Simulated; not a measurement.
## CaFeAsF: parallel and opposed starts

A self-consistent run ends on one state, which hangs on the start. Several orders of CaFeAsF are therefore started and their energies compared.

Method: PBEsol; plane-wave spin-polarised DFT, collinear, default PAW files, self-consistent single point.

### 1. The starting structure

It takes space group Pmmn (No. 59, orthorhombic). Conventional cell: a = 3.933 Å, b = 3.981 Å, c = 9.019 Å, α = 90.00°, β = 90.00°, γ = 90.00°. Nearest to Ca lie 4 F at 2.36 to 2.37 Å and 4 As at 3.21 Å. Nearest to Fe lie 4 As at 2.51 to 2.62 Å and 4 Fe at 2.80 Å. Nearest to As lie 4 Fe at 2.51 to 2.62 Å and 4 Ca at 3.21 Å. Nearest to F lie 4 Ca at 2.36 to 2.37 Å. Farther neighbours and most contacts between anions are not listed.

### 2. Order 1, typed as ferro ++

The first start has every moment pointing the same way.

input.yaml reads:

```yaml
crystal:
  lattice:
    - [3.933336, 0.0, 0.0]
    - [0.0, 3.981276, 0.0]
    - [0.0, 0.0, 9.018918]
  atoms:
    - { symbol: Ca, position: [0.5, 0.0, 0.144095] }
    - { symbol: Ca, position: [0.0, 0.5, 0.855905] }
    - { symbol: Fe, position: [0.5, 0.5, 0.491857], spin: 2.8 }
    - { symbol: Fe, position: [0.0, 0.0, 0.508143], spin: 2.8 }
    - { symbol: As, position: [0.5, 0.0, 0.6809] }
    - { symbol: As, position: [0.0, 0.5, 0.3191] }
    - { symbol: F, position: [0.5, 0.5, 0.000549] }
    - { symbol: F, position: [0.0, 0.0, 0.999451] }
magnetization:
  spin_polarized: true
kpoints:
  mp_grid: { grid: [8, 8, 4] }
hamiltonian:
  xc: pbesol
scf:
  occupations: { method: fermi_dirac, width: 0.15 }
checkpoint:
  write: ground.run
  compress: false
  write_wavefunctions: false
  write_every: 100000
```

Run with:

```bash
dft run input.yaml --threads 8 --pin off --max-ram 15360MiB --backend cpu --events-out ev --progress --plain --runs-dir out
```

Numbers of over 12 decimals in the logs are rounded to 6 here.

The program printed:

```text
band count auto-derived: 62 (N_el = 96.0; filled up to band 48; 61 by the electrons, moments and atoms)
Engine: dft, aarch64-unknown-linux-gnu
Pseudopotentials: kind: paw
Pseudopotential: Ca, paw, valence charge 10, recommended cutoff 420 eV (normal), Ca.paw
Pseudopotential: Fe, paw, valence charge 16, recommended cutoff 420 eV (normal), Fe.paw
Pseudopotential: As, paw, valence charge 15, recommended cutoff 420 eV (normal), As.paw
Pseudopotential: F, paw, valence charge 7, recommended cutoff 420 eV (normal), F.paw
Functional definition: PBEsol
  exchange = pbesol_x
  correlation = pbesol_c
Crystal: 8 atoms, lattice volume = 141.234 Å³
Basis set: ecut = 420 eV, 2771 PW (Γ)
Bands: 62, of which v1, the nominal top of the filled ones, is band 48 counted from 1 (47 counted from 0)
Symmetry: 8 space group operations
Space group: Pmmn (ITA 59), of the structure as read, at distance tolerance 5.2e-5 Å
Magnetic group: BNS 59.405 (UNI 503), of the structure as read, at distance tolerance 5.2e-5 Å
k-points: 75 of 256
Non-local potential: Ca, projectors of the file, l = 0: 3, l = 1: 2, l = 2: 2
Non-local potential: Fe, projectors of the file, l = 0: 3, l = 1: 2, l = 2: 3, l = 3: 1
Non-local potential: As, projectors of the file, l = 0: 2, l = 1: 2, l = 2: 3, l = 3: 1
Non-local potential: F, projectors of the file, l = 0: 2, l = 1: 2, l = 2: 1
PAW form: soft (Blöchl's): semilocal exchange-correlation on the pseudo side does not see the compensation charge
PAW frozen core: Ca, regenerated for the run's functional, and the local potential with it (the file was generated under x = pbe(κ = 0.804, μ = 0.219515), c = pbe(β = 0.066725))
PAW frozen core: Fe, regenerated for the run's functional, and the local potential with it (the file was generated under x = pbe(κ = 0.804, μ = 0.219515), c = pbe(β = 0.066725))
PAW frozen core: As, regenerated for the run's functional, and the local potential with it (the file was generated under x = pbe(κ = 0.804, μ = 0.219515), c = pbe(β = 0.066725))
PAW frozen core: F, regenerated for the run's functional, and the local potential with it (the file was generated under x = pbe(κ = 0.804, μ = 0.219515), c = pbe(β = 0.066725))
PAW one-centre angular grid: Ca, 110 points (default); XC on 64 Gauss nodes
PAW one-centre angular grid: Fe, 590 points (default); XC on 64 Gauss nodes
PAW one-centre angular grid: As, 590 points (default); XC on 64 Gauss nodes
PAW one-centre angular grid: F, 110 points (default); XC on 64 Gauss nodes
Initial density: superposition of atomic densities (chi_scale 0.1, normalization cell, long waves of neutral atoms (reshape's long-wave potential 3.58 eV rms, cloud 2.33 Å wide))
Starting moments: Σ|m| = 5.6 μB on 2 of 8 sites
Initial wavefunctions: pseudopotential atomic-orbital guess
Functional: x = pbesol(κ = 0.804, μ = 0.123457), c = pbesol(β = 0.046)
SCF iter   1: F=—  HF=-23739.694316 eV  |F-HF|=—  |Δ(HF+E_count)|=         —  Δρ=2.29e-1 (↑1.97e-1 ↓2.29e-1)  dr2=4.78e2  dr2_m=2.29e0  M=3.249 μB ∫|m|=3.470 μB  β_m=0.30  ethr=3.10e-3  ⟨swp⟩=8.6  Hψ=40399  notcnv=0
Mixer restart at iter 1: flushing history
preconditioner: auto → Kerker (q_TF=auto, 2.558 Å⁻¹)  [metal: Δε(μ)=0.004 eV  Ē_g=6.995 eV  σ=0.150 eV  W_gap=0.01  n_scr=38 (ndim 8)  ℏωp=20.7 eV  f_vac=0.000  D(μ)=8.96/eV (n_scr^D=84)]
spin=Collinear: Kerker preconditioning applied to the charge; magnetization (m = ρ↑ − ρ↓) channel mixes plain (no charge-response kernel on spin).
SCF iter   2: F=—  HF=-23723.303137 eV  |F-HF|=—  |Δ(HF+E_count)|=    1.64e1  Δρ=4.98e-2 (↑4.98e-2 ↓4.16e-2)  dr2=1.06e1  dr2_m=4.20e-1  M=3.825 μB ∫|m|=4.206 μB  β_m=0.29  ethr=3.10e-3  ⟨swp⟩=4.8  Hψ=29572  notcnv=0
SCF iter   3: F=—  HF=-23721.837573 eV  |F-HF|=—  |Δ(HF+E_count)|=    1.47e0  Δρ=2.52e-2 (↑2.31e-2 ↓2.52e-2)  dr2=8.28e0  dr2_m=1.21e-1  M=3.918 μB ∫|m|=4.322 μB  β_m=0.43  ethr=3.10e-3  ⟨swp⟩=2.0  Hψ=16616  notcnv=0  defer=346
SCF iter   4: F=—  HF=-23721.184703 eV  |F-HF|=—  |Δ(HF+E_count)|=   6.53e-1  Δρ=1.55e-2 (↑1.47e-2 ↓1.55e-2)  dr2=5.14e0  dr2_m=7.06e-3  M=4.092 μB ∫|m|=4.505 μB  β_m=0.41  ethr=3.10e-3  ⟨swp⟩=3.0  Hψ=16634  notcnv=0  defer=371
SCF iter   5: F=—  HF=-23720.784372 eV  |F-HF|=—  |Δ(HF+E_count)|=   4.00e-1  Δρ=1.45e-2 (↑1.45e-2 ↓1.39e-2)  dr2=3.31e0  dr2_m=8.24e-2  M=4.358 μB ∫|m|=4.743 μB  β_m=0.68  ethr=3.10e-3  ⟨swp⟩=2.2  Hψ=11222  notcnv=0  defer=377
SCF iter   6: F=—  HF=-23720.361947 eV  |F-HF|=—  |Δ(HF+E_count)|=   4.22e-1  Δρ=1.24e-2 (↑1.12e-2 ↓1.24e-2)  dr2=9.37e-1  dr2_m=1.37e-1  M=5.041 μB ∫|m|=5.349 μB  β_m=0.49  ethr=3.10e-3  ⟨swp⟩=2.9  Hψ=12049  notcnv=0  defer=392
SCF iter   7: F=—  HF=-23720.288759 eV  |F-HF|=—  |Δ(HF+E_count)|=   7.32e-2  Δρ=8.40e-3 (↑8.40e-3 ↓6.67e-3)  dr2=8.69e-1  dr2_m=3.34e-3  M=5.237 μB ∫|m|=5.529 μB  β_m=0.71  ethr=9.76e-4  ⟨swp⟩=2.4  Hψ=13143  notcnv=0  defer=340
SCF iter   8: F=—  HF=-23720.163769 eV  |F-HF|=—  |Δ(HF+E_count)|=   1.25e-1  Δρ=4.57e-3 (↑3.39e-3 ↓4.57e-3)  dr2=2.51e-1  dr2_m=3.13e-3  M=5.443 μB ∫|m|=5.730 μB  β_m=0.82  ethr=9.05e-4  ⟨swp⟩=2.7  Hψ=11090  notcnv=0  defer=336
SCF iter   9: F=—  HF=-23720.148638 eV  |F-HF|=—  |Δ(HF+E_count)|=   1.51e-2  Δρ=3.11e-3 (↑3.11e-3 ↓3.11e-3)  dr2=1.60e-1  dr2_m=4.80e-5  M=5.452 μB ∫|m|=5.739 μB  β_m=0.76  ethr=2.62e-4  ⟨swp⟩=1.7  Hψ=10918  notcnv=0  defer=275
SCF iter  10: F=—  HF=-23720.102736 eV  |F-HF|=—  |Δ(HF+E_count)|=   4.59e-2  Δρ=1.68e-3 (↑1.68e-3 ↓1.62e-3)  dr2=4.54e-3  dr2_m=2.83e-3  M=5.582 μB ∫|m|=5.863 μB  β_m=0.88  ethr=1.66e-4  ⟨swp⟩=2.5  Hψ=14054  notcnv=0  defer=280
SCF iter  11: F=—  HF=-23720.102248 eV  |F-HF|=—  |Δ(HF+E_count)|=   4.88e-4  Δρ=2.56e-4 (↑2.13e-4 ↓2.56e-4)  dr2=4.10e-4  dr2_m=5.53e-6  M=5.544 μB ∫|m|=5.826 μB  β_m=0.78  ethr=4.73e-6  ⟨swp⟩=3.0  Hψ=17826  notcnv=0  defer=181
SCF iter  12: F=—  HF=-23720.102008 eV  |F-HF|=—  |Δ(HF+E_count)|=   2.41e-4  Δρ=2.27e-4 (↑2.26e-4 ↓2.27e-4)  dr2=2.19e-4  dr2_m=3.30e-5  M=5.544 μB ∫|m|=5.826 μB  β_m=0.71  ethr=4.27e-7  ⟨swp⟩=2.0  Hψ=14978  notcnv=0  defer=181
SCF iter  13: F=—  HF=-23720.101972 eV  |F-HF|=—  |Δ(HF+E_count)|=   3.58e-5  Δρ=9.40e-5 (↑9.40e-5 ↓6.67e-5)  dr2=3.97e-5  dr2_m=9.81e-7  M=5.545 μB ∫|m|=5.827 μB  β_m=0.86  ethr=2.28e-7  ⟨swp⟩=2.0  Hψ=15072  notcnv=0  defer=181
SCF iter  14: F=—  HF=-23720.101985 eV  |F-HF|=—  |Δ(HF+E_count)|=   1.32e-5  Δρ=1.17e-4 (↑7.27e-5 ↓1.17e-4)  dr2=4.92e-5  dr2_m=9.05e-7  M=5.546 μB ∫|m|=5.828 μB  β_m=0.80  ethr=4.14e-8  ⟨swp⟩=2.0  Hψ=13089  notcnv=0  defer=181
SCF iter  15: F=—  HF=-23720.101985 eV  |F-HF|=—  |Δ(HF+E_count)|=   2.87e-7  Δρ=3.56e-5 (↑2.30e-5 ↓3.56e-5)  dr2=1.59e-6  dr2_m=8.63e-7  M=5.546 μB ∫|m|=5.828 μB  β_m=0.90  ethr=4.14e-8  ⟨swp⟩=2.0  Hψ=10909  notcnv=0  defer=181
SCF iter  16: F=—  HF=-23720.101985 eV  |F-HF|=—  |Δ(HF+E_count)|=   2.98e-7  Δρ=1.67e-5 (↑6.98e-6 ↓1.67e-5)  dr2=3.38e-7  dr2_m=1.56e-7  M=5.546 μB ∫|m|=5.828 μB  β_m=0.95  ethr=1.66e-9  ⟨swp⟩=2.0  Hψ=12327  notcnv=0  defer=181
SCF iter  17: F=—  HF=-23720.101985 eV  |F-HF|=—  |Δ(HF+E_count)|=   8.71e-8  Δρ=1.01e-5 (↑3.10e-6 ↓1.01e-5)  dr2=2.56e-7  dr2_m=2.09e-8  M=5.546 μB ∫|m|=5.828 μB  β_m=0.98  ethr=3.52e-10  ⟨swp⟩=1.4  Hψ=9755  notcnv=0  defer=181
SCF iter  18: F=—  HF=-23720.101985 eV  |F-HF|=—  |Δ(HF+E_count)|=   1.22e-8  Δρ=1.55e-6 (↑1.55e-6 ↓1.16e-6)  dr2=1.03e-8  dr2_m=1.33e-10  M=5.546 μB ∫|m|=5.828 μB  β_m=0.83  ethr=2.67e-10  ⟨swp⟩=2.0  Hψ=11035  notcnv=0  defer=181
SCF iter  19: F=-23720.101985 eV  HF=-23720.101985 eV  |F-HF|=3.04e-9  |Δ(HF+E_count)|=   1.43e-9  Δρ=1.33e-6 (↑3.04e-7 ↓1.33e-6)  dr2=3.65e-9  dr2_m=5.82e-10  M=5.546 μB ∫|m|=5.828 μB  ethr=1.07e-11  ⟨swp⟩=6.9  Hψ=33151  notcnv=0
SCF 1 converged in 19 iterations: F = -23720.101985 eV  dr2 = 3.65e-9
  greatest PAW one-centre occupation: 1.003 electrons in one spin orbital (limit 2), on the Fe atom at site 3 (counted from 0), in its partial waves of l = 1
SCF converged after 19 iterations
Magnetization: 5.5459 μB (50.7729 up, 45.2271 down)
Absolute magnetization: 5.8326 μB (∫|ρ↑−ρ↓|, with the PAW one-centre terms)
Spin contamination: 0.2035 ħ² per cell (⟨S²⟩ above its minimum at these occupations)
Per-site moments (μB) at R_I (Å): [(0.00579442, 0.973499), (0.00579442, 0.973499), (2.667369, 1.034989), (2.667369, 1.034989), (-0.016626, 1.034989), (-0.016626, 1.034989), (0.0038768, 0.973499), (0.0038768, 0.973499)]
Free energy (F): -23720.101985 eV
Harris-Foulkes:  -23720.101985 eV  (|F-HF|=3.04e-9)
Internal energy: -23719.745570 eV  (E = F + TS)
E sigma→0 (E₀):  -23719.923777 eV
Entropy (-TS):   -0.356415 eV (-44.552 meV/atom)
Fermi energy:    9.779233 eV
--- Per-component energies (eV) ---
  E_band       = -1443.032492
  E_kinetic    = 1862.581162
  E_local      = -12929.695995  (includes V_loc(G=0)·N_el)
  E_nonlocal   = -609.479102
  E_hartree    = 5817.540542
  E_xc         = -815.683764
  E_vxc        = -998.470824  (∫ρ·V_xc dr)
  E_paw        = -8322.464251  (= ΣΔE_a)
  E_vpaw       = -403.059088  (= ΣTr[D̂ρ^β])
  E_aug_tail   = 0.005709  (compensation charges beyond the density's cutoff)
  E_ewald      = -8725.163606
  E_core_change = 2.613735  (= ΣΔE_core)
  E_smearing   = -0.356415  (= −TS)
  E_closure    = -0.000000  (closes the sum)
  Σ components = -23720.101985   (vs F -23720.101985, Δ=0.00e0)
```

Wall time 19 s (8 threads of Arm Neoverse V2, shared host); peak memory 1.3 GiB; 2.4 min of CPU time.

Reading the cycles: dr2 is the Hartree energy of the density residual (eV), the measure of convergence; HF is the Harris–Foulkes estimate of the energy, which meets the free energy F at convergence.

Site moment by atom:

```csv
atom,site moment (μB)
Ca1,0.01
Ca2,0.01
Fe3,2.67
Fe4,2.67
As5,-0.02
As6,-0.02
F7,0.00
F8,0.00
```

The run ends ferromagnetic, with moments up to 2.67 μB.

### 3. Order 2, typed as antiferro +−

Now an order with opposed moments, at the same cutoff and smearing.

Changes to input.yaml since step 2:

```diff
@@ -9,3 +9,3 @@
     - { symbol: Fe, position: [0.5, 0.5, 0.491857], spin: 2.8 }
-    - { symbol: Fe, position: [0.0, 0.0, 0.508143], spin: 2.8 }
+    - { symbol: Fe, position: [0.0, 0.0, 0.508143], spin: -2.8 }
     - { symbol: As, position: [0.5, 0.0, 0.6809] }
```

The program printed:

```text
[...]
Crystal: 8 atoms, lattice volume = 141.234 Å³
Basis set: ecut = 420 eV, 2771 PW (Γ)
Bands: 62, of which v1, the nominal top of the filled ones, is band 48 counted from 1 (47 counted from 0)
Symmetry: 4 space group operations
[...]
k-points: 75 of 256 (time reversal used)
[...]
Starting moments: Σ|m| = 5.6 μB on 2 of 8 sites
Starting magnetic order: antiferromagnet; an inversion exchanges its spin sublattices: spin-degenerate at every k-point
[...]
SCF iter   1: F=—  HF=-23739.620332 eV  |F-HF|=—  |Δ(HF+E_count)|=         —  Δρ=2.18e-1 (↑2.18e-1 ↓2.18e-1)  dr2=4.83e2  dr2_m=4.29e0  M=0.000 μB ∫|m|=2.932 μB  β_m=0.30  ethr=3.10e-3  ⟨swp⟩=8.3  Hψ=40887  notcnv=0
[...]
SCF iter  22: F=-23720.196743 eV  HF=-23720.196743 eV  |F-HF|=1.32e-9  |Δ(HF+E_count)|=   3.08e-9  Δρ=5.62e-7 (↑4.06e-7 ↓5.62e-7)  dr2=1.29e-9  dr2_m=5.10e-11  M=0.000 μB ∫|m|=5.560 μB  ethr=9.39e-12  ⟨swp⟩=1.0  Hψ=20980  notcnv=0
SCF 1 converged in 22 iterations: F = -23720.196743 eV  dr2 = 1.29e-9
[...]
SCF converged after 22 iterations
an eigenvalue changed by more than its tolerance at an iteration that met the thresholds in force, so the SCF went on 1 time: the last check found none over its tolerance
Magnetization: 0.0000 μB (48.0000 up, 48.0000 down)
Absolute magnetization: 5.5641 μB (∫|ρ↑−ρ↓|, with the PAW one-centre terms)
[...]
Per-site moments (μB) at R_I (Å): [(0.00016057, 0.973499), (-0.000160551, 0.973499), (2.523635, 1.034989), (-2.523621, 1.034989), (0.00354567, 1.034989), (-0.00354628, 1.034989), (-0.00195361, 0.973499), (0.00195359, 0.973499)]
Free energy (F): -23720.196743 eV
[...]
Internal energy: -23719.826974 eV  (E = F + TS)
E sigma→0 (E₀):  -23720.011859 eV
Entropy (-TS):   -0.369769 eV (-46.221 meV/atom)
Fermi energy:    10.077717 eV
[...]
```

The job ended after 37 s (8 threads; peak memory 1.2 GiB).

Site moment by atom:

```csv
atom,site moment (μB)
Ca1,0.00
Ca2,0.00
Fe3,2.52
Fe4,-2.52
As5,0.00
As6,0.00
F7,0.00
F8,0.00
```

The run ends antiferromagnetic, with moments up to 2.52 μB, 11.8 meV an atom below the first run in free energy.

### 4. Order 3, typed as antiferro q=(1/2,0,0) +−+−

Wavevectors q are in fractions of the reciprocal vectors of the first cell as typed.

This order needs a doubled cell of 16 atoms.

input.yaml reads:

```yaml
crystal:
  lattice:
    - [7.866672, 0.0, 0.0]
    - [0.0, 3.981276, 0.0]
    - [0.0, 0.0, 9.018918]
  atoms:
    - { symbol: Ca, position: [0.25, 0.0, 0.144095] }
    - { symbol: Ca, position: [0.75, 0.0, 0.144095] }
    - { symbol: Ca, position: [0.0, 0.5, 0.855905] }
    - { symbol: Ca, position: [0.5, 0.5, 0.855905] }
    - { symbol: Fe, position: [0.25, 0.5, 0.491857], spin: 2.8 }
    - { symbol: Fe, position: [0.75, 0.5, 0.491857], spin: -2.8 }
    - { symbol: Fe, position: [0.0, 0.0, 0.508143], spin: 2.8 }
    - { symbol: Fe, position: [0.5, 0.0, 0.508143], spin: -2.8 }
    - { symbol: As, position: [0.25, 0.0, 0.6809] }
    - { symbol: As, position: [0.75, 0.0, 0.6809] }
    - { symbol: As, position: [0.0, 0.5, 0.3191] }
    - { symbol: As, position: [0.5, 0.5, 0.3191] }
    - { symbol: F, position: [0.25, 0.5, 0.000549] }
    - { symbol: F, position: [0.75, 0.5, 0.000549] }
    - { symbol: F, position: [0.0, 0.0, 0.999451] }
    - { symbol: F, position: [0.5, 0.0, 0.999451] }
magnetization:
  spin_polarized: true
kpoints:
  mp_grid: { grid: [4, 8, 4] }
hamiltonian:
  xc: pbesol
scf:
  occupations: { method: fermi_dirac, width: 0.15 }
checkpoint:
  write: ground.run
  compress: false
  write_wavefunctions: false
  write_every: 100000
```

The program printed:

```text
[...]
Crystal: 16 atoms, lattice volume = 282.467 Å³
Basis set: ecut = 420 eV, 5505 PW (Γ)
Bands: 124, of which v1, the nominal top of the filled ones, is band 96 counted from 1 (95 counted from 0)
Symmetry: 4 space group operations
[...]
k-points: 50 of 128
[...]
Starting moments: Σ|m| = 11.2 μB on 4 of 16 sites
[...]
Free energy (F): -47440.625621 eV
[...]
Internal energy: -47440.075801 eV  (E = F + TS)
E sigma→0 (E₀):  -47440.350711 eV
Entropy (-TS):   -0.549820 eV (-34.364 meV/atom)
Fermi energy:    9.968967 eV
[...]
[key lines of the parts left out:]
SCF converged after 18 iterations
Magnetization: 0.0000 μB (96.0000 up, 96.0000 down)
```

Elapsed: 37 s, on 8 threads; peak memory 3 GiB.

Site moment by atom:

```csv
atom,site moment (μB)
Ca1,0.00
Ca2,0.00
Ca3,0.00
Ca4,0.00
Fe5,2.61
Fe6,-2.61
Fe7,2.61
Fe8,-2.61
As9,0.00
As10,0.00
As11,0.00
As12,0.00
F13,0.00
F14,0.00
F15,0.00
F16,0.00
```

The run ends antiferromagnetic, with moments up to 2.61 μB, 26.4 meV an atom below the first run in free energy.

(Continued in part 2 of 2.)

[Logs and program files are shortened in this print: banners, set-up blocks, solver, clock and traceback lines can be left out without a mark of their own.]

[Logs are printed without paths, hosts, clocks, repeated set-up lines and the standing remarks that a program may print on its own settings, such as how far it seeks lower states.]

[Hosts, paths, dates, database ids (printed as entryN), source tags and the programs' standing remarks are cut or masked in the printed files.]

[Where a cell is said to come from a database of computed structures, the database is the Materials Project.]
